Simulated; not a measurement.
# Be_Ga in GaBO3 (R-3c), charge −1, part 2 of 3

Aim: the structure, spin and electronic states of Be_Ga in GaBO3 (R-3c) with charge −1. The model is a cell of 80 host atoms with 1 Ga taken out and 1 Be put in.

Plane-wave PAW DFT, PBEsol and LDA; relaxation and single points of a defect supercell at fixed charge in a uniform background.

So far: Set-up; Geometry, PBEsol.

**2. Geometry, PBEsol (continued)**

Level of this step: plane-wave PAW DFT, PBEsol; relaxation of all atoms of a defect supercell at fixed charge in a uniform background.

Relaxation path:

```
step  energy less that of the first step (eV)  largest force component (eV/Å)
   1                                   0.0000                          3.6629
   2                                  -1.6260                          1.7534
   3                                  -2.1518                          0.5456
   4                                  -2.2447                          0.2590
   5                                  -2.2780                          0.0905
   6                                  -2.2833                          0.0600
   7                                  -2.2844                          0.0219
   8                                  -2.2845                          0.0094
   9                                  -2.2846                          0.0092
  10                                  -2.2846                          0.0101
  11                                  -2.2846                          0.0109
  12                                  -2.2848                          0.0262
  13                                  -2.2855                          0.2724
  14                                  -2.2895                          0.1577
  15                                  -2.3199                          0.1532
  16                                  -2.3359                          0.2393
  17                                  -2.3503                          0.0712
  18                                  -2.3517                          0.0162
  19                                  -2.3517                          0.0162
```

The atoms that moved most (Å, from the sites as typed, ahead of the random displacement, the mean shift of all atoms taken out):

```
atom      dx      dy      dz  length
Be72   0.000   0.001  -0.553   0.553
 O15  -0.031   0.064   0.002   0.071
 O27   0.071  -0.005   0.002   0.071
 O46  -0.040  -0.058   0.002   0.071
Ga61  -0.011  -0.042  -0.041   0.059
Ga51  -0.031   0.030  -0.040   0.059
Ga31   0.041   0.011  -0.040   0.059
 O38  -0.017  -0.010   0.049   0.053
```

The largest force component ends at 0.0162 eV/Å, within the tolerance of 0.02 eV/Å. The energy fell by 2.35 eV, counted from the randomly displaced start.

Neighbours of Be72 at the end:

```
atom  distance (Å)
 O46         1.660
 O27         1.660
 O15         1.660
 O70         2.410
 O59         2.411
 O38         2.412
 B63         2.677
 B33         2.677
 B53         2.677
```

**3. Levels and charges at this geometry**

This run also reports how far each state near the gap is spread.

qm1.point/input.yaml

```yaml
crystal:
  checkpoint: "../qm1.relax.run"
  host: checkpoint
total_charge: -1
basis:
  ecutwfc: 420
  xc_grid: 2
hamiltonian:
  xc: pbesol
kpoints:
  mp_grid: { grid: [1, 1, 1] }
scf:
  occupations: { method: fermi_dirac, width: 0.01 }
  max_iter: 80
output:
  forces: true
  eigenvalues: true
  charged_corrections:
    epsilon: [3.9, 3.9, 3.48]
    static_epsilon: [10.39, 10.39, 11.08]
    defect_position: [0.5, 0.5, 0.5]
  eigenstates: { localisation: true }
  populations: true
  band_densities: [{ bands: [v1, v1] }, { bands: [c1, c1] }]
  write_density: true
  write_potential: true
  volumetric_format: npy
checkpoint:
  read: "../qm1.relax.run"
  write: "../qm1.point.run"
  compress: false
  write_wavefunctions: false
  write_every: 100000
```

The run is started by

```bash
> dft run input.yaml --threads 4 --pin off --max-ram 6594MiB --backend cpu --events-out ev --progress --plain --runs-dir out
```

Numbers of over 12 decimals in the logs are rounded to 6 here.

Log:

```text
[...]
crystal.checkpoint: the structure is that of <dir>, a `relax` run, at its step 19: its result, under pbesol at a charge of -1 e; 80 atoms read, 0 with a starting moment; crystal.structure_sha256 for this input is
[...]
Crystal: 80 atoms, lattice volume = 688.139 Å³
Basis set: ecut = 420 eV, 13447 PW (Γ), exchange–correlation on 150×150×150 points (8 copies of the dense FFT grid, shifted against one another)
Bands: 347, of which v1, the nominal top of the filled ones, is band 267 counted from 1 (266 counted from 0)
Symmetry: 1 space group operations
[...]
k-points: 1
[...]
SCF iter   2: F=-85644.393552 eV  HF=-85644.393552 eV  |F-HF|=5.41e-9  |Δ(HF+E_count)|=   7.56e-6  Δρ=1.25e-6  dr2=1.71e-8  ethr=7.33e-12  ⟨swp⟩=8.0  Hψ=1890  notcnv=0
SCF 1 converged in 2 iterations: F = -85644.393552 eV  dr2 = 1.71e-8
[...]
SCF converged after 2 iterations
Free energy (F): -85644.393552 eV
[...]
Internal energy: -85644.393552 eV  (E = F + TS)
E sigma→0 (E₀):  -85644.393552 eV
Fermi energy:    9.675027 eV
[...]
--- Forces (eV/Å), atoms counted from 1 ---
  atom   1  Ga    -0.00310263    -0.00007415     0.01623159
  atom   2  Ga     0.00070162    -0.00075952     0.00368074
  [... 12 atoms left out ...]
  atom  15  O     -0.00020571     0.00394407     0.00455039
  [... 11 atoms left out ...]
  atom  27  O      0.00503535    -0.00237371     0.00480432
  [... 5 atoms left out ...]
  atom  33  B     -0.00625566    -0.00380616    -0.00593820
  [... 4 atoms left out ...]
  atom  38  O      0.00301461     0.00287259    -0.00675513
  [... 7 atoms left out ...]
  atom  46  O     -0.00340483    -0.00408035     0.00358279
  [... 6 atoms left out ...]
  atom  53  B      0.00546440    -0.00393755    -0.00487929
  [... 5 atoms left out ...]
  atom  59  O     -0.00366937     0.00191136    -0.00626344
  [... 3 atoms left out ...]
  atom  63  B      0.00133615     0.00579287    -0.00391107
  [... 6 atoms left out ...]
  atom  70  O     -0.00236418    -0.00476355    -0.00571041
  [... 1 atom left out ...]
  atom  72  Be     0.00132075    -0.00104798    -0.00063057
  [... 8 atoms left out ...]
  max |Σ_I F_I| component: 6.28e-5 eV/Å
[...]
F Makov-Payne    = n/a  (the rows are of the electrons' constant alone; dft place-levels tells what screens the charge)
[...]
--- Band table (eV) ---
[...]
--- Löwdin populations: 80 sites ---
  site symbol       q [e]
     0     Ga     11.9784
     1     Ga     11.9760
  [... 12 atoms left out ...]
    14      O      6.6604
  [... 11 atoms left out ...]
    26      O      6.6605
  [... 5 atoms left out ...]
    32      B      2.4192
  [... 4 atoms left out ...]
    37      O      6.5456
  [... 7 atoms left out ...]
    45      O      6.6606
  [... 6 atoms left out ...]
    52      B      2.4193
  [... 5 atoms left out ...]
    58      O      6.5456
  [... 3 atoms left out ...]
    62      B      2.4193
  [... 6 atoms left out ...]
    69      O      6.5457
  [... 1 atom left out ...]
    71     Be      0.3866
  [... 8 atoms left out ...]
  spilling = 0.004950 (of n_electrons = 534.000000)
--- Band densities, each state counted as filled ---
  window                                       electrons  max residual (eV)  cut levels
  bands: [v1, v1]                               2.000000             1.4e-9           1
  bands: [c1, c1]                               2.000000             1.2e-4           0
```

Wall time 5.8 s (4 threads of Arm Neoverse V2, shared host); peak memory 1.1 GiB.

From eigenstates.tsv, first k-point; energies on the run's zero. The participation number counts the atoms that a state is spread over, of 80; bands count from 0.

```
spin  band  energy (eV)  occupation  participation  largest share on  share
both   261        7.271        2.00           23.6               O69   0.08
both   262        7.398        2.00           22.2               O10   0.11
both   263        7.399        2.00           22.1                O9   0.14
both   264        7.452        2.00           16.7               O70   0.11
both   265        7.753        2.00            5.7               O70   0.38
both   266        7.754        2.00            5.7               O38   0.31
both   267       11.589        0.00           61.0               Ga2   0.04
both   268       12.585        0.00           46.9              Ga71   0.05
both   269       12.647        0.00           42.5              Ga12   0.06
both   270       13.180        0.00           23.5              Ga71   0.16
both   271       13.299        0.00           38.1              Ga52   0.08
```

Under PBEsol at the zone centre alone, the highest filled state is spread over 6 of 80 atoms, and the lowest empty one, 3.84 eV above it, is spread over 61 of 80 atoms.

Löwdin populations of the atoms near the centre, and their excess over far atoms of the same element, which can also hold differences between inequivalent host sites (the log counts sites from 0):

```
atom  distance from the centre (Å)  electrons  excess
Be72                          0.54      0.387       -
 O15                          1.93      6.660   0.165
 O27                          1.93      6.661   0.165
 O46                          1.93      6.661   0.165
 O59                          2.04      6.546   0.050
 O38                          2.04      6.546   0.050
 O70                          2.05      6.546   0.050
 B53                          2.84      2.419  -0.004
```

Smooth density of the highest filled band in the ac plane at fractional y = 0.500, through the centre, with atoms of O and Ga and Be within 0.45 Å of it.

Ten steps, logarithmic in the rise over the least value, from '_' (0.00 Å⁻³) to '@' (0.54 Å⁻³), each cell a mean:
```
________......______________________________________________
____________________________________________________________
________________..__________________________________________
....__________::--==::__________..__________________________
..--==::::____::==****::::..____::--::::..__________________
__::==--==--____--**%%**##++::__..======--..____..::..::..__
____......--..__..--++++@@@@**::__..::..::::______..::::::__
____________..________..##%%##==..______________________..__
________________________::==++--::__________________________
__________________________..::::..__....____________________
__________________________________..::--::..________________
__________________________________..--====--..______________
____________________________________..--====--..____________
______________________________________..------::____________
__________________________________________......____________
____________________________________________________________
__..::..________________________________________::::..______
____........____________________________________::==--..____
__________..______________________________________..::--::__
____________________________________________________..----::
______________________________________________________......
____________________________________________________________
____________________________________________________________
..______....________________________________________________
```
Columns run along a (10.8 Å), rows up along c (10.8 Å). Atoms in or near the plane, at fractional coordinates: O at (0.12, 0.28), O at (0.13, 0.78), Ga at (0.00, 0.00), O at (0.38, 0.22), Ga at (0.00, 0.50), O at (0.37, 0.73), O at (0.62, 0.28), O at (0.63, 0.78), Ga at (0.50, 0.00), O at (0.88, 0.23), Be at (0.48, 0.48), O at (0.88, 0.73).

Smooth density of the lowest empty band in the ac plane at fractional y = 0.500, through the centre, with atoms of O and Ga and Be within 0.45 Å of it.

Values in units of 1e-2 Å⁻³, 13 rows by 16 columns, each cell a mean:
```
 0.0  0.9  0.2  0.0  0.0  0.0  0.1  0.7 -0.3  1.3  0.3  0.0  0.1  0.1  0.2  0.7
 0.2  0.4  0.3  0.1  0.0  0.0  0.1  0.1  0.2  0.5  0.4  0.2  0.1  0.2  0.2  0.2
 0.1  0.8  0.5  0.1  0.0  0.2  0.1  0.0  0.1  1.3  0.6  0.1  0.0  0.1  0.1  0.1
 0.0  0.1  0.3  0.0  0.1  0.1  0.1  0.0  0.0  0.1  0.2  0.0  0.1  0.2  1.0  0.3
 0.1  0.1  0.1  0.1  0.1  0.1  0.1  0.0  0.0  0.1  0.2  0.1  0.1  0.3  0.4  0.2
 0.9  0.2  0.0  0.1  0.1  0.1  0.2  0.2  0.1  0.0  0.1  0.1  0.1  0.2  1.0  0.9
-1.8  1.0  0.1  0.0  0.0  0.0  0.1  0.1  0.2  0.1  0.0  0.0  0.0  0.0  0.4 -0.1
 0.8  1.1  0.5  0.1  0.1  0.2  0.1  0.1  0.1  0.2  0.1  0.1  0.1  0.1  0.1  0.4
 0.1  0.6  0.2  0.2  0.1  0.1  0.1  0.1  0.0  0.0  0.1  0.1  0.1  0.1  0.1  0.1
 0.1  0.8  0.5  0.1  0.0  0.3  0.5  0.1  0.0  0.4  0.6  0.0  0.0  0.2  0.4  0.1
 0.1  0.1  0.1  0.0  0.1  0.2  0.8  0.3  0.0  0.1  0.2  0.0  0.1  0.2  0.8  0.3
 0.2  0.1  0.2  0.2  0.1  0.3  0.8  0.7  0.4  0.1  0.0  0.0  0.1  0.3  0.6  0.5
-0.6  0.4  0.0  0.1  0.0  0.1  0.7 -0.1 -0.4  0.6  0.0  0.0  0.0  0.1  0.7 -0.1
```
Columns run along a (10.8 Å), rows up along c (10.8 Å). Atoms in or near the plane, at fractional coordinates: O at (0.12, 0.28), O at (0.13, 0.78), Ga at (0.00, 0.00), O at (0.38, 0.22), Ga at (0.00, 0.50), O at (0.37, 0.73), O at (0.62, 0.28), O at (0.63, 0.78), Ga at (0.50, 0.00), O at (0.88, 0.23), Be at (0.48, 0.48), O at (0.88, 0.73).

Electrostatic potential energy in the ac plane at fractional y = 0.500, through the centre, with atoms of O and Ga and Be within 0.45 Å of it. With pseudopotentials it is smooth inside the atoms' cores, unlike the true potential.

Ten even steps from '_' (-32 eV) to '@' (14 eV), each cell a mean:
```
======**%%@@@@@@@@@@@@@@%%**========##%%@@@@@@@@@@@@@@%%**==
++====**%%@@@@@@@@@@@@@@@@%%**======**%%@@@@@@@@@@@@@@@@%%##
%%##**##%%@@@@@@@@@@@@@@@@@@@@%%##**##%%@@@@@@@@%%@@@@@@@@@@
@@##++##%%@@@@@@%%%%%%@@@@@@@@@@##++##%%@@@@@@%%%%%%@@@@@@@@
@@**....==@@@@@@@@**--++%%@@@@@@**..__==%%@@@@@@**--++%%@@@@
@@%%--____++@@@@@@##..__::%%@@@@%%--____==@@@@@@##..__::##@@
@@@@%%==..::%%@@@@@@**..__--@@@@@@%%==..::##@@@@@@++____--@@
@@@@@@@@##**%%@@@@@@@@##====%%@@@@@@@@####%%@@@@@@@@**----%%
@@@@@@@@@@%%%%@@@@@@@@@@@@@@@@@@@@@@@@@@%%%%@@@@@@@@%%####%%
##@@@@@@@@@@@@@@@@@@@@%%%%@@@@@@@@@@@@@@@@@@@@@@@@%%##++++++
==**%%@@@@@@@@@@@@@@%%%%****##@@@@@@@@@@@@@@@@@@@@@@##++--==
====**%%@@@@@@@@@@@@@@%%==..::++%%@@@@@@@@@@@@@@@@@@%%**====
======##%%@@@@@@@@@@@@%%**..__..**%%@@@@@@@@@@@@@@@@@@%%**==
======**%%@@@@@@@@@@@@@@%%**--..==##@@@@@@@@@@@@@@@@@@@@%%**
%%##**##%%@@@@@@@@%%@@@@@@@@%%##**%%@@@@@@@@@@@@@@@@@@@@@@@@
@@##++##%%@@@@@@%%%%%%@@@@@@@@%%++==##@@@@@@@@@@%%%%@@@@@@@@
@@**....++@@@@@@@@**==++%%@@@@@@==__..++@@@@@@@@**==++%%@@@@
@@%%--____++@@@@@@**..__::%%@@@@%%::____++@@@@@@**..__::%%@@
@@@@%%==..::%%@@@@@@++____--@@@@@@%%==..==%%@@@@@@==____--@@
@@@@@@%%##**%%@@@@@@@@**::--%%@@@@@@%%####%%@@@@@@@@**----%%
@@@@@@@@@@%%%%@@@@@@@@%%####%%@@@@@@@@@@%%%%@@@@@@@@%%####%%
##%%@@@@@@@@@@@@@@@@@@##++++**##@@@@@@@@@@@@@@@@@@@@##++++++
==**%%@@@@@@@@@@@@@@@@%%==--====**%%@@@@@@@@@@@@@@@@##++--==
====++%%@@@@@@@@@@@@@@%%**========**%%@@@@@@@@@@@@@@%%**====
```
Columns run along a (10.8 Å; values clipped at the 3rd and 97th percentile), rows up along c (10.8 Å). Atoms in or near the plane, at fractional coordinates: O at (0.12, 0.28), O at (0.13, 0.78), Ga at (0.00, 0.00), O at (0.38, 0.22), Ga at (0.00, 0.50), O at (0.37, 0.73), O at (0.62, 0.28), O at (0.63, 0.78), Ga at (0.50, 0.00), O at (0.88, 0.23), Be at (0.48, 0.48), O at (0.88, 0.73).

**4. Single point, LDA**

LDA on the same structure is run to see how far the result rests on the functional, though not on the errors that semilocal functionals share.

qm1.lda/input.yaml

```yaml
crystal:
  checkpoint: "../qm1.relax.run"
  host: checkpoint
total_charge: -1
basis:
  ecutwfc: 420
  xc_grid: 2
hamiltonian:
  xc: lda
kpoints:
  mp_grid: { grid: [1, 1, 1] }
scf:
  occupations: { method: fermi_dirac, width: 0.01 }
  max_iter: 80
output:
  forces: true
  eigenvalues: true
  charged_corrections:
    epsilon: [3.9, 3.9, 3.48]
    static_epsilon: [10.39, 10.39, 11.08]
    defect_position: [0.5, 0.5, 0.5]
checkpoint:
  write: "../qm1.lda.run"
  compress: false
  write_wavefunctions: false
  write_every: 100000
```

Log:

```text
[...]
Crystal: 80 atoms, lattice volume = 688.139 Å³
Basis set: ecut = 420 eV, 13447 PW (Γ), exchange–correlation on 150×150×150 points (8 copies of the dense FFT grid, shifted against one another)
Bands: 347, of which v1, the nominal top of the filled ones, is band 267 counted from 1 (266 counted from 0)
Symmetry: 1 space group operations
[...]
k-points: 1
[...]
SCF iter   1: F=—  HF=-84789.558057 eV  |F-HF|=—  |Δ(HF+E_count)|=         —  Δρ=2.11e-2  dr2=2.12e0  ethr=1.77e-3  ⟨swp⟩=6.0  Hψ=1353  notcnv=0  defer=14
[...]
SCF iter   3: F=—  HF=-84788.876336 eV  |F-HF|=—  |Δ(HF+E_count)|=   2.65e-2  Δρ=2.29e-3  dr2=2.14e-2  ethr=1.65e-5  ⟨swp⟩=2.0  Hψ=285  notcnv=0  defer=33
[...]
--- Forces (eV/Å), atoms counted from 1 ---
  atom   1  Ga    -0.00302868    -0.00006694    -0.00426675
  atom   2  Ga     0.00067792    -0.00074685    -0.00282132
  [... 12 atoms left out ...]
  atom  15  O      0.17015619     0.01102927    -0.03858621
  [... 11 atoms left out ...]
  atom  27  O     -0.07387082    -0.15338510    -0.03818525
  [... 5 atoms left out ...]
  atom  33  B     -0.00718627    -0.00740587    -0.01359504
  [... 4 atoms left out ...]
  atom  38  O      0.00032230    -0.28539520     0.11432005
  [... 7 atoms left out ...]
  atom  46  O     -0.09495318     0.13978650    -0.03939574
  [... 6 atoms left out ...]
  atom  53  B      0.00906483    -0.00291596    -0.01251058
  [... 5 atoms left out ...]
  atom  59  O      0.24727982     0.14372630     0.11483810
  [... 3 atoms left out ...]
  atom  63  B     -0.00126876     0.00841743    -0.01146777
  [... 6 atoms left out ...]
  atom  70  O     -0.25062839     0.14156198     0.11535833
  [... 1 atom left out ...]
  atom  72  Be     0.00130853    -0.00095713    -0.12365489
  [... 8 atoms left out ...]
  max |Σ_I F_I| component: 2.63e-5 eV/Å
[...]
--- Band table (eV) ---
[...]
[key lines of the parts left out:]
SCF converged after 9 iterations
Free energy (F): -84788.871971 eV
Fermi energy:    9.428149 eV
```

It took 7.6 s on 4 threads; peak memory 1 GiB; 28 s of CPU time.

In the SCF lines HF is the Harris–Foulkes energy and dr2 the Hartree energy of the density residual, in eV; the loop may stop once dr2 is under the threshold and the program's other checks hold. Hψ counts applications of the Hamiltonian.

Under LDA at the zone centre alone the largest force component on this structure is 0.29 eV/Å, so it isn't at rest in these settings. Filled and empty levels lie 3.83 eV apart, against 3.84 eV under PBEsol at the same k-points.

[end of part 2 of 3]

[Logs are printed without paths, hosts, clocks, repeated set-up lines and the standing remarks that a program may print on its own settings, such as how far it seeks lower states.]

[Hosts, paths, dates, database ids (printed as entryN), source tags and the programs' standing remarks are cut or masked in the printed files.]

[A defect's name tells the site on which it was built; relaxed atoms can leave that site.]

[For some hosts the program warned that the k-mesh of the response run may be too coarse for force constants and the static dielectric constant; such warnings are not shown here.]
